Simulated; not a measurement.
# La2O3 (P-3m1): the host for defect calculations, part 2 of 3

Aim: the runs on the perfect crystal La2O3 (P-3m1) that a defect calculation needs first.

Plane-wave PAW DFT, PBE; single point of the host's primitive cell on a dense mesh; PAW set soft_1 (the session's first sound run).

So far: Starting point; Primitive cell on a dense mesh; Self-consistent run.

## (4) Defect free supercell relaxed from its symmetric sites

This cell, the one that will hold the defects, is built from the relaxed host. Its coarser k-points can move the atoms a little, so it is relaxed from the symmetric sites, as the reference for the test of stability.

This step: plane-wave PAW DFT, PBE; relaxation of the defect-free supercell from its symmetric sites; PAW set soft_1.

pristine.symmetric/input.yaml reads:

```yaml
crystal:
  lattice:
    - [11.8217180469, -8.68e-08, 0.0]
    - [-5.9108589483, 10.2379081884, 0.0]
    - [0.0, 0.0, 12.3757190073]
  atoms:
    - { symbol: La, position: [0.2222222222, 0.1111111111, 0.376314606] }
    - { symbol: La, position: [0.1111111111, 0.2222222222, 0.123685394] }
    - { symbol: O, position: [0.2222222222, 0.1111111111, 0.1773438636] }
    - { symbol: O, position: [0.1111111111, 0.2222222222, 0.3226561364] }
    - { symbol: O, position: [0.0, 0.0, 0.0] }
    - { symbol: La, position: [0.2222222222, 0.1111111111, 0.876314606] }
    - { symbol: La, position: [0.1111111111, 0.2222222222, 0.623685394] }
    - { symbol: O, position: [0.2222222222, 0.1111111111, 0.6773438636] }
    - { symbol: O, position: [0.1111111111, 0.2222222222, 0.8226561364] }
    - { symbol: O, position: [0.0, 0.0, 0.5] }
    - { symbol: La, position: [0.2222222222, 0.4444444444, 0.376314606] }
    - { symbol: La, position: [0.1111111111, 0.5555555556, 0.123685394] }
    - { symbol: O, position: [0.2222222222, 0.4444444444, 0.1773438636] }
    - { symbol: O, position: [0.1111111111, 0.5555555556, 0.3226561364] }
    - { symbol: O, position: [0.0, 0.3333333333, 0.0] }
    - { symbol: La, position: [0.2222222222, 0.4444444444, 0.876314606] }
    - { symbol: La, position: [0.1111111111, 0.5555555556, 0.623685394] }
    - { symbol: O, position: [0.2222222222, 0.4444444444, 0.6773438636] }
    - { symbol: O, position: [0.1111111111, 0.5555555556, 0.8226561364] }
    - { symbol: O, position: [0.0, 0.3333333333, 0.5] }
    - { symbol: La, position: [0.2222222222, 0.7777777778, 0.376314606] }
    - { symbol: La, position: [0.1111111111, 0.8888888889, 0.123685394] }
    - { symbol: O, position: [0.2222222222, 0.7777777778, 0.1773438636] }
    - { symbol: O, position: [0.1111111111, 0.8888888889, 0.3226561364] }
    - { symbol: O, position: [0.0, 0.6666666667, 0.0] }
    - { symbol: La, position: [0.2222222222, 0.7777777778, 0.876314606] }
    - { symbol: La, position: [0.1111111111, 0.8888888889, 0.623685394] }
    - { symbol: O, position: [0.2222222222, 0.7777777778, 0.6773438636] }
    - { symbol: O, position: [0.1111111111, 0.8888888889, 0.8226561364] }
    - { symbol: O, position: [0.0, 0.6666666667, 0.5] }
    - { symbol: La, position: [0.5555555556, 0.1111111111, 0.376314606] }
    - { symbol: La, position: [0.4444444444, 0.2222222222, 0.123685394] }
    - { symbol: O, position: [0.5555555556, 0.1111111111, 0.1773438636] }
    - { symbol: O, position: [0.4444444444, 0.2222222222, 0.3226561364] }
    - { symbol: O, position: [0.3333333333, 0.0, 0.0] }
    - { symbol: La, position: [0.5555555556, 0.1111111111, 0.876314606] }
    - { symbol: La, position: [0.4444444444, 0.2222222222, 0.623685394] }
    - { symbol: O, position: [0.5555555556, 0.1111111111, 0.6773438636] }
    - { symbol: O, position: [0.4444444444, 0.2222222222, 0.8226561364] }
    - { symbol: O, position: [0.3333333333, 0.0, 0.5] }
    - { symbol: La, position: [0.5555555556, 0.4444444444, 0.376314606] }
    - { symbol: La, position: [0.4444444444, 0.5555555556, 0.123685394] }
    - { symbol: O, position: [0.5555555556, 0.4444444444, 0.1773438636] }
    - { symbol: O, position: [0.4444444444, 0.5555555556, 0.3226561364] }
    - { symbol: O, position: [0.3333333333, 0.3333333333, 0.0] }
    - { symbol: La, position: [0.5555555556, 0.4444444444, 0.876314606] }
    - { symbol: La, position: [0.4444444444, 0.5555555556, 0.623685394] }
    - { symbol: O, position: [0.5555555556, 0.4444444444, 0.6773438636] }
    - { symbol: O, position: [0.4444444444, 0.5555555556, 0.8226561364] }
    - { symbol: O, position: [0.3333333333, 0.3333333333, 0.5] }
    - { symbol: La, position: [0.5555555556, 0.7777777778, 0.376314606] }
    - { symbol: La, position: [0.4444444444, 0.8888888889, 0.123685394] }
    - { symbol: O, position: [0.5555555556, 0.7777777778, 0.1773438636] }
    - { symbol: O, position: [0.4444444444, 0.8888888889, 0.3226561364] }
    - { symbol: O, position: [0.3333333333, 0.6666666667, 0.0] }
    - { symbol: La, position: [0.5555555556, 0.7777777778, 0.876314606] }
    - { symbol: La, position: [0.4444444444, 0.8888888889, 0.623685394] }
    - { symbol: O, position: [0.5555555556, 0.7777777778, 0.6773438636] }
    - { symbol: O, position: [0.4444444444, 0.8888888889, 0.8226561364] }
    - { symbol: O, position: [0.3333333333, 0.6666666667, 0.5] }
    - { symbol: La, position: [0.8888888889, 0.1111111111, 0.376314606] }
    - { symbol: La, position: [0.7777777778, 0.2222222222, 0.123685394] }
    - { symbol: O, position: [0.8888888889, 0.1111111111, 0.1773438636] }
    - { symbol: O, position: [0.7777777778, 0.2222222222, 0.3226561364] }
    - { symbol: O, position: [0.6666666667, 0.0, 0.0] }
    - { symbol: La, position: [0.8888888889, 0.1111111111, 0.876314606] }
    - { symbol: La, position: [0.7777777778, 0.2222222222, 0.623685394] }
    - { symbol: O, position: [0.8888888889, 0.1111111111, 0.6773438636] }
    - { symbol: O, position: [0.7777777778, 0.2222222222, 0.8226561364] }
    - { symbol: O, position: [0.6666666667, 0.0, 0.5] }
    - { symbol: La, position: [0.8888888889, 0.4444444444, 0.376314606] }
    - { symbol: La, position: [0.7777777778, 0.5555555556, 0.123685394] }
    - { symbol: O, position: [0.8888888889, 0.4444444444, 0.1773438636] }
    - { symbol: O, position: [0.7777777778, 0.5555555556, 0.3226561364] }
    - { symbol: O, position: [0.6666666667, 0.3333333333, 0.0] }
    - { symbol: La, position: [0.8888888889, 0.4444444444, 0.876314606] }
    - { symbol: La, position: [0.7777777778, 0.5555555556, 0.623685394] }
    - { symbol: O, position: [0.8888888889, 0.4444444444, 0.6773438636] }
    - { symbol: O, position: [0.7777777778, 0.5555555556, 0.8226561364] }
    - { symbol: O, position: [0.6666666667, 0.3333333333, 0.5] }
    - { symbol: La, position: [0.8888888889, 0.7777777778, 0.376314606] }
    - { symbol: La, position: [0.7777777778, 0.8888888889, 0.123685394] }
    - { symbol: O, position: [0.8888888889, 0.7777777778, 0.1773438636] }
    - { symbol: O, position: [0.7777777778, 0.8888888889, 0.3226561364] }
    - { symbol: O, position: [0.6666666667, 0.6666666667, 0.0] }
    - { symbol: La, position: [0.8888888889, 0.7777777778, 0.876314606] }
    - { symbol: La, position: [0.7777777778, 0.8888888889, 0.623685394] }
    - { symbol: O, position: [0.8888888889, 0.7777777778, 0.6773438636] }
    - { symbol: O, position: [0.7777777778, 0.8888888889, 0.8226561364] }
    - { symbol: O, position: [0.6666666667, 0.6666666667, 0.5] }
basis:
  ecutwfc: 420
  xc_grid: 2
hamiltonian:
  xc: pbe
  pseudopotentials: { kind: paw, paw: { folder: soft_1 } }
kpoints:
  mp_grid: { grid: [1, 1, 1] }
scf:
  occupations: { method: fermi_dirac, width: 0.01 }
  max_iter: 80
output:
  forces: true
relax:
  f_tol: 0.01
  max_steps: 60
  escape_saddle: false
checkpoint:
  write: "../pristine.symmetric.run"
  compress: false
  write_wavefunctions: false
  write_every: 100000
```

Command:

```console
$ dft run input.yaml --threads 4 --pin off --max-ram 7536MiB --backend cpu --events-out ev --progress --plain --runs-dir out
```

Numbers of over 12 decimals in the logs are rounded to 6 here.

The log of the run:

```text
[... repeated set-up lines and file paths are left out, and long positions are rounded to six places ...]
[...]
Crystal: 90 atoms, lattice volume = 1497.829 Å³
Basis set: ecut = 420 eV, 29333 PW (Γ), exchange–correlation on 160×160×180 points (8 copies of the dense FFT grid, shifted against one another)
Bands: 450, of which v1, the nominal top of the filled ones, is band 360 counted from 1 (359 counted from 0)
Symmetry: 216 space group operations
[...]
k-points: 1
[...]
SCF iter   1: F=—  HF=-255831.745417 eV  |F-HF|=—  |Δ(HF+E_count)|=         —  Δρ=6.20e-2  dr2=5.45e1  ethr=3.10e-3  ⟨swp⟩=7.0  Hψ=1952  notcnv=0
[...]
SCF iter  10: F=-255824.982830 eV  HF=-255824.982830 eV  |F-HF|=1.37e-7  |Δ(HF+E_count)|=   1.19e-6  Δρ=2.45e-6  dr2=1.16e-7  ethr=3.47e-10  ⟨swp⟩=4.0  Hψ=1531  notcnv=0
SCF 1 converged in 10 iterations: F = -255824.982830 eV  dr2 = 1.16e-7
[...]
relax step   1: F+E_penalty+E_count = -255824.98283048 eV  Δ(F+E_penalty+E_count) = +0.000e0 eV  max|allowed force component| = 2.147e-2 eV/Å  Δτ_max = 0.0000 Å  (10 SCF iters, dr2 threshold 2.50e-6 eV, accepted)
[... the SCF cycles and remarks between the steps are left out from here to the last step ...]
relax step   2: F+E_penalty+E_count = -255824.97570575 eV  Δ(F+E_penalty+E_count) = +7.125e-3 eV  max|allowed force component| = 9.130e-2 eV/Å  Δτ_max = 0.0046 Å  (7 SCF iters, rejected (line search))
SCF iter   1: F=—  HF=-255824.984848 eV  |F-HF|=—  |Δ(HF+E_count)|=         —  Δρ=5.37e-4  dr2=6.47e-3  ethr=7.94e-6  ⟨swp⟩=4.0  Hψ=852  notcnv=0  defer=82
[...]
SCF iter   7: F=-255824.983751 eV  HF=-255824.983751 eV  |F-HF|=2.45e-8  |Δ(HF+E_count)|=   2.57e-7  Δρ=9.93e-7  dr2=1.79e-8  ethr=1.39e-11  ⟨swp⟩=4.0  Hψ=1491  notcnv=0
SCF 3 converged in 7 iterations: F = -255824.983751 eV  dr2 = 1.79e-8
relax step   3: F+E_penalty+E_count = -255824.98375086 eV  Δ(F+E_penalty+E_count) = -9.204e-4 eV  max|allowed force component| = 4.323e-3 eV/Å  Δτ_max = 0.0014 Å  (7 SCF iters, accepted)
SCF converged after 7 iterations
Free energy (F): -255824.983751 eV
[...]
Internal energy: -255824.983751 eV  (E = F + TS)
E sigma→0 (E₀):  -255824.983751 eV
Fermi energy:    11.303779 eV
[...]
--- Forces (eV/Å), atoms counted from 1 ---
  atom   1  La    -0.00000000     0.00000000     0.00432277
  atom   2  La     0.00000000    -0.00000000    -0.00432277
  atom   3  O      0.00000000    -0.00000000    -0.00426521
  atom   4  O     -0.00000000     0.00000000     0.00426521
  atom   5  O     -0.00000000    -0.00000000    -0.00000000
  atom   6  La    -0.00000000     0.00000000     0.00432277
  atom   7  La     0.00000000    -0.00000000    -0.00432277
  atom   8  O      0.00000000    -0.00000000    -0.00426521
  atom   9  O     -0.00000000     0.00000000     0.00426521
  atom  10  O      0.00000000    -0.00000000     0.00000000
  atom  11  La    -0.00000000     0.00000000     0.00432277
  atom  12  La     0.00000000    -0.00000000    -0.00432277
  atom  13  O      0.00000000    -0.00000000    -0.00426521
  atom  14  O     -0.00000000     0.00000000     0.00426521
  atom  15  O     -0.00000000     0.00000000     0.00000000
  atom  16  La    -0.00000000     0.00000000     0.00432277
  atom  17  La     0.00000000    -0.00000000    -0.00432277
  atom  18  O      0.00000000    -0.00000000    -0.00426521
  atom  19  O     -0.00000000     0.00000000     0.00426521
  atom  20  O      0.00000000     0.00000000    -0.00000000
  atom  21  La    -0.00000000     0.00000000     0.00432277
  atom  22  La     0.00000000    -0.00000000    -0.00432277
  atom  23  O      0.00000000    -0.00000000    -0.00426521
  atom  24  O     -0.00000000     0.00000000     0.00426521
  atom  25  O      0.00000000    -0.00000000    -0.00000000
  atom  26  La    -0.00000000     0.00000000     0.00432277
  atom  27  La     0.00000000    -0.00000000    -0.00432277
  atom  28  O      0.00000000    -0.00000000    -0.00426521
  atom  29  O     -0.00000000     0.00000000     0.00426521
  atom  30  O     -0.00000000     0.00000000    -0.00000000
  atom  31  La    -0.00000000     0.00000000     0.00432277
  atom  32  La     0.00000000    -0.00000000    -0.00432277
  atom  33  O      0.00000000    -0.00000000    -0.00426521
  atom  34  O     -0.00000000     0.00000000     0.00426521
  atom  35  O     -0.00000000     0.00000000    -0.00000000
  atom  36  La    -0.00000000     0.00000000     0.00432277
  atom  37  La     0.00000000    -0.00000000    -0.00432277
  atom  38  O      0.00000000    -0.00000000    -0.00426521
  atom  39  O     -0.00000000     0.00000000     0.00426521
  atom  40  O      0.00000000     0.00000000     0.00000000
[...]
atom  79  O     -0.00000000     0.00000000     0.00426521
  atom  80  O      0.00000000    -0.00000000     0.00000000
  atom  81  La    -0.00000000     0.00000000     0.00432277
  atom  82  La     0.00000000    -0.00000000    -0.00432277
  atom  83  O      0.00000000    -0.00000000    -0.00426521
  atom  84  O     -0.00000000     0.00000000     0.00426521
  atom  85  O     -0.00000000     0.00000000    -0.00000000
  atom  86  La    -0.00000000     0.00000000     0.00432277
  atom  87  La     0.00000000    -0.00000000    -0.00432277
  atom  88  O      0.00000000    -0.00000000    -0.00426521
  atom  89  O     -0.00000000     0.00000000     0.00426521
  atom  90  O      0.00000000     0.00000000    -0.00000000
  max |Σ_I F_I| component: 1.99e-17 eV/Å
--- Relaxed structure (3 steps of the walk, 2 accepted, 0 SCFs on fresh bases) ---
  F+E_penalty+E_count = -255824.98375086 eV   max|allowed force component| = 4.323e-3 eV/Å
  atoms:
    - { symbol: La, position: [0.222222, 0.111111, 0.376238] }
    - { symbol: La, position: [0.111111, 0.222222, 0.123762] }
    - { symbol: O, position: [0.222222, 0.111111, 0.177229] }
    - { symbol: O, position: [0.111111, 0.222222, 0.322771] }
    - { symbol: O, position: [0, 0, 0] }
    - { symbol: La, position: [0.222222, 0.111111, 0.876238] }
    - { symbol: La, position: [0.111111, 0.222222, 0.623762] }
    - { symbol: O, position: [0.222222, 0.111111, 0.677229] }
    - { symbol: O, position: [0.111111, 0.222222, 0.822771] }
    - { symbol: O, position: [0, 0, 0.5] }
    - { symbol: La, position: [0.222222, 0.444444, 0.376238] }
    - { symbol: La, position: [0.111111, 0.555556, 0.123762] }
    - { symbol: O, position: [0.222222, 0.444444, 0.177229] }
    - { symbol: O, position: [0.111111, 0.555556, 0.322771] }
    - { symbol: O, position: [-2.7755575615628914e-17, 0.333333, 0] }
    - { symbol: La, position: [0.222222, 0.444444, 0.876238] }
    - { symbol: La, position: [0.111111, 0.555556, 0.623762] }
    - { symbol: O, position: [0.222222, 0.444444, 0.677229] }
    - { symbol: O, position: [0.111111, 0.555556, 0.822771] }
    - { symbol: O, position: [-2.7755575615628914e-17, 0.333333, 0.5] }
    - { symbol: La, position: [0.222222, 0.777778, 0.376238] }
    - { symbol: La, position: [0.111111, 0.888889, 0.123762] }
    - { symbol: O, position: [0.222222, 0.777778, 0.177229] }
    - { symbol: O, position: [0.111111, 0.888889, 0.322771] }
    - { symbol: O, position: [-5.551115123125783e-17, 0.666667, 0] }
    - { symbol: La, position: [0.222222, 0.777778, 0.876238] }
    - { symbol: La, position: [0.111111, 0.888889, 0.623762] }
    - { symbol: O, position: [0.222222, 0.777778, 0.677229] }
    - { symbol: O, position: [0.111111, 0.888889, 0.822771] }
    - { symbol: O, position: [-5.551115123125783e-17, 0.666667, 0.5] }
    - { symbol: La, position: [0.555556, 0.111111, 0.376238] }
    - { symbol: La, position: [0.444444, 0.222222, 0.123762] }
    - { symbol: O, position: [0.555556, 0.111111, 0.177229] }
    - { symbol: O, position: [0.444444, 0.222222, 0.322771] }
    - { symbol: O, position: [0.333333, 0, 0] }
    - { symbol: La, position: [0.555556, 0.111111, 0.876238] }
    - { symbol: La, position: [0.444444, 0.222222, 0.623762] }
    - { symbol: O, position: [0.555556, 0.111111, 0.677229] }
    - { symbol: O, position: [0.444444, 0.222222, 0.822771] }
    - { symbol: O, position: [0.333333, 0, 0.5] }
    - { symbol: La, position: [0.555556, 0.444444, 0.376238] }
    - { symbol: La, position: [0.444444, 0.555556, 0.123762] }
    - { symbol: O, position: [0.555556, 0.444444, 0.177229] }
    - { symbol: O, position: [0.444444, 0.555556, 0.322771] }
    - { symbol: O, position: [0.333333, 0.333333, 0] }
    - { symbol: La, position: [0.555556, 0.444444, 0.876238] }
    - { symbol: La, position: [0.444444, 0.555556, 0.623762] }
    - { symbol: O, position: [0.555556, 0.444444, 0.677229] }
    - { symbol: O, position: [0.444444, 0.555556, 0.822771] }
    - { symbol: O, position: [0.333333, 0.333333, 0.5] }
    - { symbol: La, position: [0.555556, 0.777778, 0.376238] }
    - { symbol: La, position: [0.444444, 0.888889, 0.123762] }
    - { symbol: O, position: [0.555556, 0.777778, 0.177229] }
    - { symbol: O, position: [0.444444, 0.888889, 0.322771] }
    - { symbol: O, position: [0.333333, 0.666667, 0] }
    - { symbol: La, position: [0.555556, 0.777778, 0.876238] }
    - { symbol: La, position: [0.444444, 0.888889, 0.623762] }
    - { symbol: O, position: [0.555556, 0.777778, 0.677229] }
    - { symbol: O, position: [0.444444, 0.888889, 0.822771] }
    - { symbol: O, position: [0.333333, 0.666667, 0.5] }
    - { symbol: La, position: [0.888889, 0.111111, 0.376238] }
    - { symbol: La, position: [0.777778, 0.222222, 0.123762] }
    - { symbol: O, position: [0.888889, 0.111111, 0.177229] }
    - { symbol: O, position: [0.777778, 0.222222, 0.322771] }
    - { symbol: O, position: [0.666667, 0, 0] }
    - { symbol: La, position: [0.888889, 0.111111, 0.876238] }
    - { symbol: La, position: [0.777778, 0.222222, 0.623762] }
    - { symbol: O, position: [0.888889, 0.111111, 0.677229] }
    - { symbol: O, position: [0.777778, 0.222222, 0.822771] }
    - { symbol: O, position: [0.666667, 0, 0.5] }
    - { symbol: La, position: [0.888889, 0.444444, 0.376238] }
    - { symbol: La, position: [0.777778, 0.555556, 0.123762] }
    - { symbol: O, position: [0.888889, 0.444444, 0.177229] }
    - { symbol: O, position: [0.777778, 0.555556, 0.322771] }
    - { symbol: O, position: [0.666667, 0.333333, 0] }
    - { symbol: La, position: [0.888889, 0.444444, 0.876238] }
    - { symbol: La, position: [0.777778, 0.555556, 0.623762] }
    - { symbol: O, position: [0.888889, 0.444444, 0.677229] }
    - { symbol: O, position: [0.777778, 0.555556, 0.822771] }
    - { symbol: O, position: [0.666667, 0.333333, 0.5] }
    - { symbol: La, position: [0.888889, 0.777778, 0.376238] }
    - { symbol: La, position: [0.777778, 0.888889, 0.123762] }
    - { symbol: O, position: [0.888889, 0.777778, 0.177229] }
    - { symbol: O, position: [0.777778, 0.888889, 0.322771] }
    - { symbol: O, position: [0.666667, 0.666667, 0] }
    - { symbol: La, position: [0.888889, 0.777778, 0.876238] }
    - { symbol: La, position: [0.777778, 0.888889, 0.623762] }
    - { symbol: O, position: [0.888889, 0.777778, 0.677229] }
    - { symbol: O, position: [0.777778, 0.888889, 0.822771] }
    - { symbol: O, position: [0.666667, 0.666667, 0.5] }
```

The job ended after 46 s (4 threads of Arm Neoverse V2, shared host; peak memory 2.3 GiB; 2.9 min of CPU time).

No atom moved by 0.005 Å in the relaxation.

(Part 2 of 3 ends here.)

[Logs are printed without paths, hosts, clocks, repeated set-up lines and the standing remarks that a program may print on its own settings, such as how far it seeks lower states.]

[Hosts, paths, dates, database ids (printed as entryN), source tags and the programs' standing remarks are cut or masked in the printed files.]

[Runs of the host that timed out are not shown.]

[For some hosts the program warned that the k-mesh of the response run may be too coarse for force constants and the static dielectric constant; such warnings are not always shown.]
